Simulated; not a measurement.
# G0W0 on several functionals: ZnSiAs2 (I-42d)

How much of the starting functional survives in the G0W0 gap of ZnSiAs2 (I-42d)?

Main program and level: unnamed code; G0W0 on several functionals, plane waves, PAW.

Most raw output is cut from this account.

In doubt: masses and optical values from hybrid runs of this build are listed as unsure (steps 3, 4), which bears on the screening that GW takes from such a start.

## 1. The starting structure

It takes space group I-42d (No. 122, tetragonal). Conventional cell: a = 5.607 Å, b = 5.607 Å, c = 10.939 Å, α = 90.00°, β = 90.00°, γ = 90.00°. Nearest to Zn lie 4 As at 2.45 Å. Si has 4 As at 2.37 Å nearest. As has 2 Si at 2.37 Å and 2 Zn at 2.45 Å nearest. Farther neighbours are not listed.

The cell and positions are those that the Materials Project relaxed with its own functionals (PBE, PBE+U or r2SCAN), kept fixed.

## 2. G0W0 on LDA

Now the one-shot GW correction: screening in the RPA, then the self-energy of the levels asked for. This step takes PAW set soft_1 files.

This step: G0W0 on LDA, plane waves, PAW; PAW set soft_1.

Contents of input.yaml:

```yaml
crystal:
  lattice:
    - [-2.8034814401, 2.8034814401, 5.4693400406]
    - [2.8034814401, -2.8034814401, 5.4693400406]
    - [2.8034814401, 2.8034814401, -5.4693400406]
  atoms:
    - { symbol: Zn, position: [0.0, 0.0, 0.0] }
    - { symbol: Zn, position: [0.75, 0.25, 0.5] }
    - { symbol: Si, position: [0.5, 0.5, 0.0] }
    - { symbol: Si, position: [0.25, 0.75, 0.5] }
    - { symbol: As, position: [0.875, 0.86220828, 0.48720828] }
    - { symbol: As, position: [0.13779172, 0.625, 0.01279172] }
    - { symbol: As, position: [0.61220828, 0.125, 0.98720828] }
    - { symbol: As, position: [0.375, 0.38779172, 0.51279172] }
kpoints:
  mp_grid: { grid: [4, 4, 4] }
hamiltonian:
  xc: lda
  pseudopotentials: { kind: paw, paw: { folder: soft_1 }, xc_functional: pbe }
scf:
  occupations: { method: fixed }
gw:
  n_empty_bands: 438
  ecut_chi: 108
  qp_bands: [v2, c2]
  qp_kpoints: band_edges
  screening: { model: contour_deformation }
```

The run is started by

```bash
$ dft run input.yaml --threads 24 --pin off --max-ram 82944MiB --backend cuda --events-out ev --progress --plain --runs-dir out --devices 1 --max-vram 78GiB
```

Wall time 11 s (1 × NVIDIA GB200 (shared by 2 runs) with 24 threads of Arm Neoverse V2, shared host); peak memory 2.2 GiB.

This step gave:

* bands summed: 484
* RPA ε∞ on this mesh (eigenvalues): 15.96, 15.96, 17.77
* plane waves in the screening matrix: 445
* q-points in the mesh: 64
* G0W0 gap on the mesh: 1.541 eV
* k of the valence top: 0, 0, 0
* k of the conduction bottom: 0, 0, 0
* starting gap on the mesh: 0.9403 eV
* Z at the valence top: 0.7618
* Z at the conduction bottom: 0.7768
* least direct G0W0 gap on the computed points: 1.541 eV

The gap on the mesh goes from 0.94 eV to 1.54 eV, a correction of +0.60 eV, though a band edge has moved to another state.

## 3. G0W0 on HSE06

The same correction from a different start measures what one shot leaves open.

This step: G0W0 on HSE06, plane waves, PAW; PAW set soft_1.

Edit input.yaml of step 2 so:

```diff
@@ -17,4 +17,4 @@
 hamiltonian:
-  xc: lda
-  pseudopotentials: { kind: paw, paw: { folder: soft_1 }, xc_functional: pbe }
+  xc: hse06
+  pseudopotentials: { kind: paw, paw: { folder: soft_1 } }
 scf:
```

The job ended after 35 s (1 × NVIDIA GB200 (shared by 2 runs) with 24 threads; peak memory 2.6 GiB; 1.8 min of CPU time).

This step gave:

| Property | Result |
| --- | --- |
| bands summed | 484 |
| RPA ε∞ on this mesh (eigenvalues) | 9.099, 9.099, 9.307 |
| plane waves in the screening matrix | 445 |
| q-points in the mesh | 64 |
| G0W0 gap on the mesh | 1.883 eV |
| k of the valence top | 0, 0, 0 |
| k of the conduction bottom | 0, 0, 0 |
| starting gap on the mesh | 1.779 eV |
| Z at the valence top | 0.7932 |
| Z at the conduction bottom | 0.8067 |
| least direct G0W0 gap on the computed points | 1.883 eV |

Against the run with 4×4×4 mesh, 438 empty bands, screening to 108 eV, PAW set soft_1 files on LDA, the gap moves by +0.34 eV, while the start moved by +0.84 eV.

## 4. G0W0 on PBE0

This step: G0W0 on PBE0, plane waves, PAW; PAW set soft_1.

Edit input.yaml of step 3 so:

```diff
@@ -17,3 +17,3 @@
 hamiltonian:
-  xc: hse06
+  xc: pbe0
   pseudopotentials: { kind: paw, paw: { folder: soft_1 } }
```

It took 35 s on 1 × NVIDIA GB200 (shared by 2 runs) with 24 threads; peak memory 2.5 GiB; 1.8 min of CPU time.

This step gave:

- bands summed: 484
- RPA ε∞ on this mesh (eigenvalues): 7.847, 7.847, 7.965
- plane waves in the screening matrix: 445
- G0W0 gap on the mesh: 2.044 eV
- k of the valence top: 0, 0, 0
- k of the conduction bottom: 0, 0, 0
- starting gap on the mesh: 2.420 eV
- least direct G0W0 gap on the computed points: 2.044 eV

Against the run with 4×4×4 mesh, 438 empty bands, screening to 108 eV, PAW set soft_1 files on HSE06, the gap moves by +0.16 eV, while the start moved by +0.64 eV.

## 5. Side by side

All on the 4×4×4 mesh with 438 empty bands and screening to 108 eV. Times are wall times on 1 × NVIDIA GB200 (shared by 2 runs) with 24 threads of Arm Neoverse V2, shared host, good to a factor of about two.

```
start  starting gap (eV)  shift (eV)  G0W0 gap (eV)  RPA ε∞ (harmonic mean)  Z (valence, conduction)  time
  LDA               0.94       +0.60           1.54                   16.52               0.76, 0.78  11 s
HSE06               1.78       +0.10           1.88                    9.17               0.79, 0.81  35 s
 PBE0               2.42       −0.38           2.04                    7.89               0.81, 0.82  35 s
```

How the two edges are built up, in eV (the quasiparticle level is the starting level plus Σx plus Σc less Vxc):

```
  run               edge  start      Σx     Σc     Vxc     Z    QP
  LDA        valence top   7.37  -17.28   1.11  -15.93  0.76  7.12
  LDA  conduction bottom   8.44   -7.25  -3.70  -11.16  0.78  8.66
HSE06        valence top   7.23  -16.98   1.11  -15.67  0.79  7.04
HSE06  conduction bottom   9.01   -6.84  -3.55  -10.29  0.81  8.92
 PBE0        valence top   6.91  -17.00   1.06  -15.99  0.81  6.96
 PBE0  conduction bottom   9.34   -6.83  -3.47   -9.97  0.82  9.01
```

For a hybrid start, Vxc holds its share of exact exchange. Where G0W0 reorders the edges (LDA), the two states listed lie further apart at the start than the starting gap.

## 6. Outcome

| Property | Result |
| --- | --- |
| G0W0@LDA | 1.54 eV (start 0.94 eV) |
| G0W0@HSE06 | 1.88 eV (start 1.78 eV) |
| G0W0@PBE0 | 2.04 eV (start 2.42 eV) |
| known limits | not at the basis limit; no spin-orbit coupling |

**Reading.** The starting gaps span 1.48 eV and the G0W0 gaps 0.50 eV. Between LDA and PBE0, 0.50 eV of the 1.48 eV survives, 34 %. PBE0 screens less than LDA (ε∞ 7.89 against 16.52). Of the 0.50 eV by which its G0W0 gap is higher, the correlation part gives +0.27 eV, and exchange with the one-particle terms, which follow the orbitals, +0.23 eV. On PBE0 the correction is negative: that start lies above its own G0W0 value. The smallest correction, +0.10 eV, is on HSE06, the start nearest to reproducing itself. Bands and cutoff are finite, so the gap is not at the basis limit. The miss can reach some tenths of an eV and take either sign; the mesh is an error of its own. The program warns that the mesh is coarse for exact exchange, which bears on the hybrid start's gap. The many-body steps are scalar-relativistic: spin-orbit coupling is not in them.

[Paths, hosts, dates, memory and timing lines, banners, echoed tables and standing remarks are left out of the program output.]

[Logs are printed without paths, hosts, clocks, repeated set-up lines and the standing remarks that a program may print on its own settings, such as how far it seeks lower states.]

[Runs of the session that timed out or met a known fault of the program may be left out.]

[Cells called generated may have been cut or substituted from an entry of the Crystallography Open Database or the Materials Project.]

[Hosts, paths, dates, database ids (printed as entryN), source tags and the programs' standing remarks are cut or masked in the printed files.]
